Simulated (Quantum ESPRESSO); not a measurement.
Consider Sr2YTaO6 (I4/m).

```cif
data_structure
_symmetry_space_group_name_H-M 'P 1'
_symmetry_Int_Tables_number 1
_cell_length_a 5.8640
_cell_length_b 5.8640
_cell_length_c 5.8640
_cell_angle_alpha 120.840
_cell_angle_beta 120.840
_cell_angle_gamma 88.551
_cell_volume 140.72
loop_
_atom_site_label
_atom_site_type_symbol
_atom_site_fract_x
_atom_site_fract_y
_atom_site_fract_z
_atom_site_occupancy
Ta1 Ta 0.50000 0.50000 0.00000 1
Y2 Y 0.00000 0.00000 0.00000 1
Sr3 Sr 0.25000 0.75000 0.50000 1
Sr4 Sr 0.75000 0.25000 0.50000 1
O5 O 0.67340 0.79620 0.46960 1
O6 O 0.32660 0.20380 0.53040 1
O7 O 0.79620 0.32660 0.12279 1
O8 O 0.20380 0.67340 0.87721 1
O9 O 0.26323 0.26323 0.00000 1
O10 O 0.73677 0.73677 0.00000 1
```

Absorber: atom 5, with 1 Ta at 1.99 Å and 1 Y at 2.23 Å (bent, 152°, site symmetry m). Method: Quantum ESPRESSO XSpectra, PBEsol, full core hole (charged cell), 10-atom cell with 5.8 Å between holes, 5×5×5 k points, dipole transitions, Lorentzian half width 0.3 eV up to 4 eV, rising linearly to 2.5 eV at 25 eV (counted from xe0, 1.8 eV below the zero used here), without spin-orbit coupling.

Q: What does the O K edge look like?

Main maxima up to 24 eV above the zero (height): 0.9 eV (1.67), 2.5 eV (1.39) and 5.6 eV (1.69). A K edge sees empty p states; the first features are O p mixed into the empty d states of the Ta and Y neighbours, and the broad ones above probably into the cations' higher empty bands. The total-energy difference plus the lowest empty eigenvalue puts the zero at 536.97 eV. One term is added: -8.91 eV, since the hole is spin-paired here and a spin-polarised one costs that much less in the free atom (computed apart). The photon energy is then 528.06 eV. The functional and the charged cell's background leave an error in such absolute values: in the free atom PBEsol prices this hole 2.1 eV below PBE (computed apart), and PBE is itself good to a few eV.

The O K spectrum (energy from the lowest empty level; intensity scaled to a mean of 1 over the first 20 eV; the points at xe0, where the cut of filled states can leave a spike, are interpolated; polarised curves are means over the symmetry-equivalent atoms):

```csv
E (eV),isotropic,ε ⊥ c,ε ∥ c
-2.0,0.05,0.04,0.06
-1.4,0.07,0.06,0.09
-0.8,0.11,0.09,0.16
-0.2,0.23,0.16,0.36
0.4,0.77,0.51,1.28
1.0,1.64,1.38,2.17
1.6,0.75,0.63,0.99
2.2,1.21,1.01,1.60
2.8,1.34,0.97,2.09
3.4,1.19,0.95,1.68
4.0,1.20,1.24,1.14
4.6,1.36,1.52,1.04
5.2,1.61,1.80,1.21
5.8,1.65,1.90,1.16
6.4,1.43,1.65,0.98
7.0,1.36,1.59,0.91
7.6,1.34,1.58,0.86
8.2,1.27,1.46,0.88
8.8,1.16,1.30,0.90
9.4,1.11,1.22,0.89
10.0,1.10,1.22,0.86
10.6,1.08,1.21,0.84
11.2,1.01,1.12,0.79
11.8,0.91,1.00,0.73
12.4,0.82,0.89,0.69
13.0,0.76,0.79,0.68
13.6,0.71,0.71,0.71
14.2,0.69,0.65,0.77
14.8,0.67,0.61,0.81
15.4,0.66,0.58,0.83
16.0,0.65,0.57,0.82
16.6,0.64,0.57,0.79
17.2,0.63,0.57,0.75
17.8,0.62,0.57,0.72
18.4,0.61,0.57,0.71
19.0,0.62,0.58,0.70
19.6,0.64,0.60,0.71
20.2,0.66,0.62,0.73
20.8,0.68,0.65,0.74
21.4,0.71,0.69,0.76
22.0,0.74,0.71,0.78
22.6,0.76,0.74,0.81
23.2,0.78,0.76,0.83
23.8,0.80,0.78,0.85
24.4,0.82,0.80,0.86
25.0,0.83,0.82,0.87
25.6,0.84,0.83,0.86
26.2,0.83,0.82,0.84
26.8,0.81,0.81,0.81
27.4,0.79,0.79,0.78
28.0,0.76,0.77,0.74
28.6,0.74,0.74,0.72
29.2,0.72,0.73,0.70
29.8,0.71,0.73,0.68
30.4,0.71,0.73,0.67
31.0,0.72,0.75,0.66
31.6,0.73,0.76,0.65
```

The crystal has 2 inequivalent O sites and not all are shown here, while a measurement adds them all. The holes are only 5.8 Å apart, so the shape is probably not converged with cell size; no larger cell was run here. The structure is a computed Materials Project entry and may be a hypothetical form.

Wall times of the underlying runs (PBEsol, Sr2YTaO6, 10 atoms, cutoff 50 Ry), on shared hosts:

| program | run | k-mesh | core hole | hardware | wall time |
| --- | --- | --- | --- | --- | --- |
| Quantum ESPRESSO's pw.x | SCF | 7×7×7 | – | 4 MPI ranks of Intel Xeon 6975P-C (Granite Rapids) | 4.1 min |
| Quantum ESPRESSO's pw.x | SCF | 4×4×4 | FCH | 4 MPI ranks of Intel Xeon 6975P-C (Granite Rapids) | 41 s |
| Quantum ESPRESSO's xspectra.x | a stored spectrum broadened anew | 5×5×5 | FCH | 1 thread of Intel Xeon 6975P-C (Granite Rapids) | 5.6 s |

Each time is that of one step. Some steps read the files of earlier runs, which need not all be listed here.

[Banner, clock and machine lines of the logs are left out without a mark of their own.]

[Logs are printed without paths, hosts, clocks, repeated set-up lines and the standing remarks that a program may print on its own settings, such as how far it seeks lower states.]

[Hosts, paths, dates, database ids (printed as entryN), source tags and the programs' standing remarks are cut or masked in the printed files.]

[Lists of maxima count a maximum above −3 eV only where it reaches 4 % of the highest in the window and stands out from its surroundings by 2 % of it (1.5 % where it reaches 55 %); shoulders and weaker maxima are passed over, and of the rest the first, up to two pre-edge ones and the few strongest are named.]

[This study's Quantum ESPRESSO runs used version 7.5.]
